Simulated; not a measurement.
# Predicting a coupling of MnRh from a short series in isotropic strain

One exchange coupling of MnRh was computed for several values of isotropic strain. Fit a simple law to all rows but one, and predict the row left out.

Method: PBEsol; plane-wave spin-polarised DFT, collinear, PAW, exchange couplings from one run's states; PAW set soft_1.

In doubt: couplings from runs with rigid moments are approximate, which bears on exchange couplings and what follows from them.

## Step 1: The structure

It takes space group P4/mmm (No. 123, tetragonal). Conventional cell: a = 2.779 Å, b = 2.779 Å, c = 3.560 Å, α = 90.00°, β = 90.00°, γ = 90.00°. Nearest to Mn lie 8 Rh at 2.65 Å and 4 Mn at 2.78 Å. Nearest to Rh lie 8 Mn at 2.65 Å and 4 Rh at 2.78 Å. Farther neighbours are not listed.

## Step 2: The reference run

Contents of input.yaml:

```yaml
crystal:
  lattice:
    - [5.5578593002, 0.0, 0.0]
    - [2.7789296501, 2.7789296501, 0.0]
    - [0.0, 0.0, 3.56]
  atoms:
    - { symbol: Mn, position: [0.0, 0.0, 0.0], spin: 3.1 }
    - { symbol: Mn, position: [0.5, 0.0, 0.0], spin: -3.1 }
    - { symbol: Rh, position: [0.0, 0.5, 0.5] }
    - { symbol: Rh, position: [0.5, 0.5, 0.5] }
magnetization:
  spin_polarized: true
kpoints:
  mp_grid: { grid: [7, 14, 12] }
  band_path:
    path:
      - [0.0, 0.0, 0.0]
      - [0.5, 0.5, 0.0]
      - [1.0, 0.5, 0.0]
      - [0.0, 0.0, 0.0]
      - [0.0, 0.0, 0.5]
      - [0.5, 0.5, 0.5]
      - [1.0, 0.5, 0.5]
    npoints: 11
hamiltonian:
  xc: pbesol
  pseudopotentials: { kind: paw, paw: { folder: soft_1 }, xc_functional: pbe }
scf:
  occupations: { method: fermi_dirac, width: 0.1 }
  lower_state_search: "off"
output:
  write_bands: true
  eigenstates:
    nscf_kmesh: { grid: [7, 14, 12] }
    top_band: c64
    exchange_couplings: { magnetic: [{ species: Mn }], moments: rigid }
checkpoint:
  read: ground.run
```

On the command line:

```bash
> dft run input.yaml --threads 4 --pin off --max-ram 8192MiB --backend cpu --events-out ev --progress --plain --runs-dir out
```

Numbers of over 12 decimals in the logs are rounded to 6 here.

The program printed:

```text
[...]
k-point 0 ↑: bands = [... 28 lower, 18.9732, 19.2665, 19.2665, 19.5857, 20.4437, 20.5612, 20.7387, 20.7740, ... 7 higher]
  k-point 1 ↑: bands = [... 28 lower, 18.9449, 18.9677, 18.9677, 19.5863, 20.4323, 20.4617, 20.4617, 20.5126, ... 7 higher]
  k-point 2 ↑: bands = [... 28 lower, 18.3667, 18.3667, 18.8618, 19.5878, 20.1138, 20.1138, 20.3683, 20.4024, ... 7 higher]
  k-point 139 ↓: bands = [... 28 lower, 17.3247, 17.3860, 17.5033, 17.6591, 17.8878, 19.7021, 19.9520, 20.0888, ... 7 higher]
[key lines of the parts left out:]
SCF converged after 2 iterations
Magnetization: -0.0000 μB (32.0000 up, 32.0000 down)
Free energy (F): -20415.820564 eV
Fermi energy:    18.655471 eV
```

Run time: 31 s. Hardware: 4 threads of Intel Xeon Platinum 8488C (Sapphire Rapids), shared host; peak memory 1.1 GiB; 2 min of CPU time.

The state is antiferromagnetic, the couplings are taken by the formula for rigid moments, and E = −Σ J_ij e_i·e_j over ordered pairs of unit vectors. The series follows the Mn–Mn pairs at 2.78 Å that are the strongest in this run. The other runs scale the cell and the atoms with it by 1 + ε, without relaxing, and converge the same order anew.

## Step 3: The series

| strain ε (%) | J (meV) | mean-field temperature (K) | largest moment (μB) | cheapest rotation on the mesh | gap |
| --- | --- | --- | --- | --- | --- |
| -4 | -27.06 | 1473 | 2.68 | not negative | none |
| -2 | -26.19 | 1366 | 2.92 | not negative | none |
| -1 | ? | ? | ? | ? | ? |
| 0 | -24.59 | 1217 | 3.15 | not negative | none |
| +1 | -23.5 | 1129 | 3.26 | not negative | none |
| +2 | -22.31 | 1037 | 3.36 | not negative | none |
| +4 | -19.87 | 864 | 3.56 | not negative | none |

The cheapest rotation is the lowest energy of a small turn of the moments; a negative one marks a state that is not the lowest by its couplings. Wanted: J at strain ε = -1 %.

## Step 4: The fit

J is a net of several terms, and no law is assured; as a first guess try a power of the distance, |J| ∝ d^(−n), a straight line of ln|J| against ln(1 + ε): ln|J| = a + b ln(1 + ε), with n = −b.

| x = ln(1 + ε) | y = ln\|J\| | x − x̄ | y − ȳ | fit |
| --- | --- | --- | --- | --- |
| -0.04082 | 3.298 | -0.0421 | 0.129 | 3.331 |
| -0.02020 | 3.265 | -0.0215 | 0.0959 | 3.252 |
| 0 | 3.202 | -0.00132 | 0.0328 | 3.175 |
| 0.009950 | 3.157 | 0.00863 | -0.0125 | 3.137 |
| 0.01980 | 3.105 | 0.0185 | -0.0645 | 3.099 |
| 0.03922 | 2.989 | 0.0379 | -0.180 | 3.025 |

With x̄ = 0.001325 and ȳ = 3.170, least squares gives b = Σ(x − x̄)(y − ȳ)/Σ(x − x̄)² = -3.825 and a = ȳ − b x̄ = 3.175. At x = -0.01005 the line gives y = 3.213, so J = -24.9 meV.

## Step 5: What came out

| Quantity | Value |
| --- | --- |
| J predicted by the fit | -24.9 meV |
| J of the withheld run | -25.5 meV |
| mean-field temperature of the withheld run | 1298 K |
| largest moment of the withheld run | 3.04 μB |
| its cheapest rotation and gap | not negative, none |

What this shows: The fit predicts -24.9 meV, and the withheld run gave -25.5 meV: a miss of 2.5 %. The line holds the rows used within 4 % of J. The mean exponent is n = 3.8; between neighbouring rows it runs from 1.6 to 6.0. In 1 of the 7 runs the program gave no Tyablikov temperature (mean unsettled). At constrained moments the reference run gives -26.8 meV for these pairs.

What this leaves open: Computed site moments are counted inside spheres whose size follows the cell. Couplings at rigid moments can miss size and sign. Atoms were strained with the cell and not relaxed. Temperatures are mean-field values for classical spins, which lie above the model's own transition. Against total energies, these couplings put the other orders at 144 meV («antiferro q=(0,1/2,1/2) +−», self-consistent 195), 227 meV («antiferro q=(0,1/2,0) +−», self-consistent 223), 295 meV («antiferro q=(0,0,1/2) +−», self-consistent 327) and 275 meV («ferro +», self-consistent 361) a magnetic atom above «antiferro q=(1/2,1/2,0) +−» (free energies at a smearing of 0.1 eV; pairs out to 11.0 Å, the last 1 Å of which moves the sums by up to 0.83 meV; q in fractions of the reciprocal vectors of the smallest cell). The cell is a database entry; whether it is the phase that this substance takes at low temperature was not checked, so the results belong to this structure alone. The program's own search for lower states was off in the run that this rests on.

[Logs and program files are shortened in this print: banners, set-up blocks, solver, clock and traceback lines can be left out without a mark of their own.]

[Logs are printed without paths, hosts, clocks, repeated set-up lines and the standing remarks that a program may print on its own settings, such as how far it seeks lower states.]

[Hosts, paths, dates, database ids (printed as entryN), source tags and the programs' standing remarks are cut or masked in the printed files.]

[Where a cell is said to come from a database of computed structures, the database is the Materials Project.]
